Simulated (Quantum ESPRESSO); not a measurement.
# Band extrema and thermoelectric coefficients of TiO2, part 5 of 7

Aim: where do the bands of TiO2 have their extrema, how heavy are electrons and holes, and what Seebeck coefficient follows?

Quantum ESPRESSO 7.5; DFT PBEsol, scalar-relativistic, plane waves, GBRV ultrasoft pseudopotentials.

So far, gap on the ground-state mesh (eV): step 2 (a first look on a coarse mesh) 1.76; step 3 (relaxation) 1.79. The relaxed cell has a = 8.327 Å (conventional setting).

## 6. Bands along a path

Eigenvalues along a path through the zone show the dispersion between the points of the mesh.

A path through the symmetry points, for the eye.

The input, bands.in:

```
 &control
  verbosity = 'high'
    calculation='bands',
    prefix='x',
    outdir='./tmp',
    pseudo_dir='./pseudo',
 /
 &system
  nbnd = 66
    ibrav=0,
    nat=12,
    ntyp=2,
    ecutwfc=45.0,
    ecutrho=270.0,
    occupations='fixed',
 /
 &electrons
  diago_full_acc = .true.
  diago_thr_init = 1.0d-9
    conv_thr=1.0d-12,
    mixing_beta=0.7,
    electron_maxstep=100,
 /
ATOMIC_SPECIES
 Ti     47.8670  Ti.upf
 O      15.9990  O.upf
CELL_PARAMETERS angstrom
     0.000000000    4.163546220    4.163546220
     4.163546220    0.000000000    4.163546220
     4.163546220    4.163546220    0.000000000
ATOMIC_POSITIONS crystal
 Ti     0.625000000   0.625000000   0.125000000
 Ti     0.125000000   0.625000000   0.625000000
 Ti     0.625000000   0.125000000   0.625000000
 Ti     0.625000000   0.625000000   0.625000000
 O      0.390332907   0.390332907   0.390332907
 O      0.390332907   0.829001278   0.390332907
 O      0.390332907   0.390332907   0.829001278
 O      0.829001278   0.390332907   0.390332907
 O      0.859667093   0.859667093   0.420998722
 O      0.420998722   0.859667093   0.859667093
 O      0.859667093   0.420998722   0.859667093
 O      0.859667093   0.859667093   0.859667093
K_POINTS crystal
 50
   0.000000000  0.000000000  0.000000000 1
   0.062500000  0.000000000  0.062500000 1
   0.125000000  0.000000000  0.125000000 1
   0.187500000  0.000000000  0.187500000 1
   0.250000000  0.000000000  0.250000000 1
   0.312500000  0.000000000  0.312500000 1
   0.375000000  0.000000000  0.375000000 1
   0.437500000  0.000000000  0.437500000 1
      [... 42 more points cut here ...]
```

Command:

```
$ OMP_NUM_THREADS=1 mpirun -n 4 pw.x -nk 4 -in bands.in > bands.out
```

What it wrote:

```text
[banner, memory and clock lines left out]
Program PWSCF v.7.5

     Atomic positions and unit cell read from directory:
     ./tmp/x.save/

     Message from routine setup:
     using ibrav=0 with symmetry is DISCOURAGED, use correct ibrav instead

     G-vector sticks info

     bravais-lattice index     =            0
     lattice parameter (alat)  =      11.1270  a.u.
     unit-cell volume          =     974.1297 (a.u.)^3
     number of atoms/cell      =           12
     number of atomic types    =            2
     number of electrons       =        96.00
     number of Kohn-Sham states=           66
     kinetic-energy cutoff     =      45.0000  Ry
     charge density cutoff     =     270.0000  Ry
     Exchange-correlation= SLA  PW   PSX  PSC
                           (   1   4  10   8   0   0   0)

     celldm(1)=  11.126979  celldm(2)=   0.000000  celldm(3)=   0.000000
     celldm(4)=   0.000000  celldm(5)=   0.000000  celldm(6)=   0.000000

     crystal axes: (cart. coord. in units of alat)
               a(1) = (   0.000000   0.707107   0.707107 )
               a(2) = (   0.707107   0.000000   0.707107 )
               a(3) = (   0.707107   0.707107   0.000000 )

     reciprocal axes: (cart. coord. in units 2 pi/alat)
               b(1) = ( -0.707107  0.707107  0.707107 )
               b(2) = (  0.707107 -0.707107  0.707107 )
               b(3) = (  0.707107  0.707107 -0.707107 )

     PseudoPot. # 1 for Ti read from file:
     ./pseudo/Ti.upf
     Pseudo is Ultrasoft + core correction, Zval = 12.0
     Using radial grid of  851 points,  6 beta functions with:
                l(1) =   0
                l(2) =   0
                l(3) =   1
                l(4) =   1
                l(5) =   2
                l(6) =   2
     Q(r) pseudized with  6 coefficients,  rinner =    1.000   1.000   1.000
                                                       1.000   1.000

     PseudoPot. # 2 for O  read from file:
     ./pseudo/O.upf
     Pseudo is Ultrasoft + core correction, Zval =  6.0
     Using radial grid of  737 points,  5 beta functions with:
                l(1) =   0
                l(2) =   0
                l(3) =   1
                l(4) =   1
                l(5) =   2
     Q(r) pseudized with  8 coefficients,  rinner =    0.900   0.900   0.900
                                                       0.900   0.900

     atomic species   valence    mass     pseudopotential
     Ti               12.00    47.86700     Ti( 1.00)
     O                 6.00    15.99900     O ( 1.00)

     48 Sym. Ops., with inversion, found (24 have fractional translation)

   Cartesian axes

     site n.     atom                  positions (alat units)
         1        Ti     tau(   1) = (   0.5303301   0.5303301   0.8838835  )
         2        Ti     tau(   2) = (   0.8838835   0.5303301   0.5303301  )
         3        Ti     tau(   3) = (   0.5303301   0.8838835   0.5303301  )
         4        Ti     tau(   4) = (   0.8838835   0.8838835   0.8838835  )
         5        O      tau(   5) = (   0.5520141   0.5520141   0.5520141  )
         6        O      tau(   6) = (   0.8621995   0.5520141   0.8621995  )
         7        O      tau(   7) = (   0.8621995   0.8621995   0.5520141  )
         8        O      tau(   8) = (   0.5520141   0.8621995   0.8621995  )
         9        O      tau(   9) = (   0.9055675   0.9055675   1.2157529  )
        10        O      tau(  10) = (   1.2157529   0.9055675   0.9055675  )
        11        O      tau(  11) = (   0.9055675   1.2157529   0.9055675  )
        12        O      tau(  12) = (   1.2157529   1.2157529   1.2157529  )

   Crystallographic axes

     site n.     atom                  positions (cryst. coord.)
         1        Ti     tau(   1) = (  0.6250000  0.6250000  0.1250000  )
         2        Ti     tau(   2) = (  0.1250000  0.6250000  0.6250000  )
         3        Ti     tau(   3) = (  0.6250000  0.1250000  0.6250000  )
         4        Ti     tau(   4) = (  0.6250000  0.6250000  0.6250000  )
         5        O      tau(   5) = (  0.3903329  0.3903329  0.3903329  )
         6        O      tau(   6) = (  0.3903329  0.8290013  0.3903329  )
         7        O      tau(   7) = (  0.3903329  0.3903329  0.8290013  )
         8        O      tau(   8) = (  0.8290013  0.3903329  0.3903329  )
         9        O      tau(   9) = (  0.8596671  0.8596671  0.4209987  )
        10        O      tau(  10) = (  0.4209987  0.8596671  0.8596671  )
        11        O      tau(  11) = (  0.8596671  0.4209987  0.8596671  )
        12        O      tau(  12) = (  0.8596671  0.8596671  0.8596671  )

     number of k points=    50
                       cart. coord. in units 2pi/alat
        k(    1) = (   0.0000000   0.0000000   0.0000000), wk =   0.0400000
        k(    2) = (   0.0000000   0.0883883   0.0000000), wk =   0.0400000
        k(    3) = (   0.0000000   0.1767767   0.0000000), wk =   0.0400000
        k(    4) = (  -0.0000000   0.2651650   0.0000000), wk =   0.0400000
        k(    5) = (   0.0000000   0.3535534   0.0000000), wk =   0.0400000
        k(    6) = (   0.0000000   0.4419417  -0.0000000), wk =   0.0400000
        [...]

                       cryst. coord.
        k(    1) = (   0.0000000   0.0000000   0.0000000), wk =   0.0400000
        k(    2) = (   0.0625000   0.0000000   0.0625000), wk =   0.0400000
        k(    3) = (   0.1250000   0.0000000   0.1250000), wk =   0.0400000
        k(    4) = (   0.1875000   0.0000000   0.1875000), wk =   0.0400000
        k(    5) = (   0.2500000   0.0000000   0.2500000), wk =   0.0400000
        k(    6) = (   0.3125000   0.0000000   0.3125000), wk =   0.0400000
        [...]

     Dense  grid:    72929 G-vectors     FFT dimensions: (  60,  60,  60)

     Smooth grid:    39693 G-vectors     FFT dimensions: (  48,  48,  48)

     Dynamical RAM for                 wfc:       5.00 MB

     Dynamical RAM for     wfc (w. buffer):       5.00 MB

     Dynamical RAM for           str. fact:       2.23 MB

     Dynamical RAM for           local pot:       0.00 MB

     Dynamical RAM for          nlocal pot:      13.34 MB

     Dynamical RAM for                qrad:       2.64 MB

     Dynamical RAM for          rho,v,vnew:       8.28 MB

     Dynamical RAM for           G-vectors:       4.48 MB

     Dynamical RAM for          h,s,v(r/c):       0.80 MB

     Dynamical RAM for          <psi|beta>:       0.18 MB

     Dynamical RAM for                 psi:      10.00 MB

     Dynamical RAM for                hpsi:      10.00 MB

     Dynamical RAM for                spsi:      10.00 MB

     Dynamical RAM for      wfcinit/wfcrot:      10.10 MB

     Dynamical RAM for           addusdens:      54.81 MB

     Check: negative core charge=   -0.000005

     The potential is recalculated from file :
     ./tmp/x.save/charge-density

     negative rho (up, down):  4.679E-03 0.000E+00
     Starting wfcs are   72 randomized atomic wfcs

     Band Structure Calculation
     Davidson diagonalization with overlap

     Computing kpt #:     1  of    13 on this pool

     Computing kpt #:     2  of    13 on this pool

     Computing kpt #:     3  of    13 on this pool

     Computing kpt #:     4  of    13 on this pool

     Computing kpt #:     5  of    13 on this pool

     Computing kpt #:     6  of    13 on this pool

     Computing kpt #:     7  of    13 on this pool

     Computing kpt #:     8  of    13 on this pool

     Computing kpt #:     9  of    13 on this pool

     Computing kpt #:    10  of    13 on this pool

     Computing kpt #:    11  of    13 on this pool

     Computing kpt #:    12  of    13 on this pool

     Computing kpt #:    13  of    13 on this pool

     ethr =  1.00E-09,  avg # of iterations = 30.0

     End of band structure calculation

          k = 0.0000 0.0000 0.0000 (  4957 PWs)   bands (ev):

   -49.9551 -49.8659 -49.8659 -49.8659 -26.8853 -26.5299 -26.5299 -26.5299
   -26.3275 -26.3275 -26.1318 -26.1318 -26.1318 -26.0672 -26.0672 -26.0672
   -11.4833 -10.4753 -10.4753 -10.4753  -9.7574  -9.5615  -9.5615  -9.5615
     0.9094   1.6080   1.6080   1.6080   2.1818   2.1818   3.1694   3.1694
     3.1735   3.1735   3.1735   3.3525   4.5587   4.5587   4.5587   4.9709
     4.9709   4.9709   5.1191   5.1191   5.1191   5.9755   5.9755   5.9755
     7.8053   7.8053   9.4185   9.4185   9.4185   9.9790   9.9790   9.9790
    10.0010  10.0958  10.0958  10.0958  12.7408  12.7408  12.7408  13.0391
    13.0391  13.0391

          k = 0.0000 0.0884 0.0000 (  4969 PWs)   bands (ev):

   -49.9542 -49.8668 -49.8659 -49.8659 -26.8790 -26.5294 -26.5260 -26.5260
   -26.3284 -26.3256 -26.1339 -26.1339 -26.1337 -26.0741 -26.0693 -26.0693
   -11.4674 -10.4722 -10.4670 -10.4670  -9.7693  -9.5714  -9.5707  -9.5707
     0.9370   1.6326   1.6351   1.6351   2.1832   2.1919   3.1254   3.1364
     3.1695   3.1695   3.2081   3.3420   4.5381   4.5381   4.5923   4.9284
     4.9468   4.9468   5.0763   5.1343   5.1343   5.9439   5.9632   5.9632
     7.8446   7.8548   9.4248   9.4335   9.4335   9.9719   9.9788   9.9788
    10.0059  10.0849  10.0975  10.0975  12.7118  12.7383  12.7383  13.0222
    13.0222  13.0328

          k = 0.0000 0.1768 0.0000 (  4949 PWs)   bands (ev):

[...]
12.9738  12.9738

          k =-0.0000 0.2652 0.0000 (  4953 PWs)   bands (ev):

[...]
12.9022  12.9022

     [... levels at further points cut ...]
          k = 0.0000 0.7071 0.0000 (  4992 PWs)   bands (ev):

   -49.9107 -49.9107 -49.8659 -49.8659 -26.5907 -26.5907 -26.3456 -26.3456
   -26.3273 -26.3273 -26.2988 -26.2988 -26.2303 -26.2303 -26.0926 -26.0926
   -10.7082 -10.7082 -10.1077 -10.1077  -9.9653  -9.9653  -9.9504  -9.9504
     1.9633   1.9633   2.4197   2.4197   2.5326   2.5326   2.6855   2.6855
     3.2225   3.2225   3.5226   3.5226   3.6171   3.6171   3.8381   3.8381
     4.3790   4.3790   5.2378   5.2378   5.2509   5.2509   5.7776   5.7776
     9.0330   9.0330   9.3486   9.3486   9.7692   9.7692  10.0092  10.0092
    10.1196  10.1196  10.1978  10.1978  11.9103  11.9103  12.4350  12.4350
    12.7201  12.7201

     XML data file, pseudopotentials, collected wavefunctions
```

The job ended after 64 s (4 MPI ranks of Arm Neoverse V1, shared host; peak memory 0.12 GiB; 4.2 min of CPU time).

Electronic bands along the path, in eV, zero at the Fermi or highest occupied level of the dense run; v1 is the highest filled band, c1 the lowest empty one:

```csv
point,v4,v3,v2,v1,c1,c2,c3,c4
Γ,-0.89,-0.03,-0.03,-0.03,1.80,1.80,3.41,3.41
halfway,-0.77,-0.38,-0.17,-0.17,2.28,2.42,3.44,3.60
X,-0.76,-0.76,-0.23,-0.23,3.02,3.02,3.34,3.34
halfway,-0.72,-0.66,-0.34,-0.22,3.01,3.10,3.29,3.36
U,-0.66,-0.62,-0.53,-0.19,2.94,3.16,3.30,3.41
jump to K,-0.66,-0.62,-0.53,-0.19,2.94,3.16,3.30,3.41
halfway,-0.65,-0.54,-0.23,0.00,2.36,2.38,3.48,3.58
Γ,-0.89,-0.03,-0.03,-0.03,1.80,1.80,3.41,3.41
halfway,-0.76,-0.56,-0.03,-0.03,2.20,2.20,3.50,3.50
L,-0.71,-0.63,-0.02,-0.02,2.59,2.59,3.64,3.64
halfway,-0.63,-0.63,-0.26,-0.15,2.78,2.85,3.53,3.56
W,-0.53,-0.53,-0.47,-0.47,3.18,3.18,3.26,3.26
halfway,-0.62,-0.62,-0.32,-0.32,3.09,3.09,3.31,3.31
X,-0.76,-0.76,-0.23,-0.23,3.02,3.02,3.34,3.34
```

The path shows an indirect gap of 1.80 eV (valence top between K and Γ, conduction bottom at Γ). The least direct gap is 1.83 eV.

(Part 5 of 7 ends here.)

[Launcher and loader lines and one remark on files are left out of these logs.]

[Logs are printed without paths, hosts, clocks, repeated set-up lines and the standing remarks that a program may print on its own settings, such as how far it seeks lower states.]

[Hosts, paths, dates, database ids (printed as entryN), source tags and the programs' standing remarks are cut or masked in the printed files.]
